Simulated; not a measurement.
SnSe, space group Pnma: Im ε against photon energy.

Method: DFT, r2SCAN, plane-wave PAW, default files, scalar-relativistic, independent-particle optical response without local fields. Run with response mesh 2×6×6, line width 0.1 eV, cutoff 500 eV, fixed occupations. Excitons and phonon-assisted transitions are missing, and so are local fields; r2SCAN gaps are as a rule too small, which pulls the onset down and ε∞ up.

The database entry behind the starting cell differs from later determinations by our own check (an axis about 0.9 % long against later determinations), so it need not match the best structure at ambient conditions.

Im ε against photon energy; read off at these points:

| photon energy (eV) | E ∥ x | E ∥ y | E ∥ z |
| --- | --- | --- | --- |
| 0.50 | 0 | 0 | 0 |
| 1.00 | 0.0425 | 1.35 | 0.0153 |
| 1.50 | 1.28 | 5.98 | 6.21 |
| 2.00 | 17.5 | 31.6 | 17.6 |
| 2.25 | 20.4 | 35.0 | 22.0 |
| 2.35 | 19.5 | 37.9 | 24.9 |
| 2.50 | 17.0 | 31.3 | 23.4 |
| 2.90 | 12.6 | 20.1 | 28.1 |
| 3.00 | 12.7 | 18.5 | 27.3 |
| 3.50 | 18.7 | 17.4 | 21.3 |
| 3.60 | 19.9 | 18.0 | 22.1 |
| 4.00 | 16.9 | 13.7 | 15.1 |
| 4.50 | 15.3 | 10.0 | 9.37 |
| 5.00 | 11.8 | 7.91 | 7.36 |
| 5.50 | 9.20 | 5.74 | 4.96 |
| 6.00 | 9.11 | 5.01 | 5.21 |
| 6.50 | 4.09 | 4.97 | 3.52 |
| 7.00 | 3.04 | 3.60 | 3.28 |
| 7.50 | 3.38 | 2.88 | 2.85 |
| 8.00 | 3.04 | 3.02 | 2.60 |
| 8.50 | 2.75 | 3.06 | 3.72 |
| 9.00 | 3.00 | 2.84 | 2.86 |
| 9.50 | 2.65 | 2.41 | 2.42 |
| 10.00 | 2.44 | 1.89 | 2.17 |
| 10.50 | 1.69 | 1.66 | 1.91 |
| 11.00 | 1.41 | 1.27 | 1.56 |
| 11.50 | 1.10 | 1.14 | 1.30 |
| 12.00 | 0.863 | 0.978 | 0.979 |
| 12.50 | 0.671 | 0.844 | 0.852 |
| 13.00 | 0.566 | 0.758 | 0.748 |
| 13.50 | 0.484 | 0.634 | 0.635 |
| 14.00 | 0.542 | 0.550 | 0.587 |

Q: Describe the result.

Light drives vertical transitions, so the absorption sets in only above the least direct gap, 0.99 eV, apart from the broadening. Distinct peaks of the Im ε (E ∥ x) stand at 2.25 and 3.60 eV; the one at 2.25 eV is strongest. It passes 3 % of its top at 1.35 eV.

Measured cost: 5.6 min on 4 threads of Arm Neoverse V1, shared host (SCF and optical response, r2SCAN, SnSe, 8 atoms, k-mesh 2×5×5, cutoff 500 eV, dense mesh 2×6×6).

[Hosts, paths, dates, database ids (printed as entryN), source tags and the programs' standing remarks are cut or masked in the printed files.]
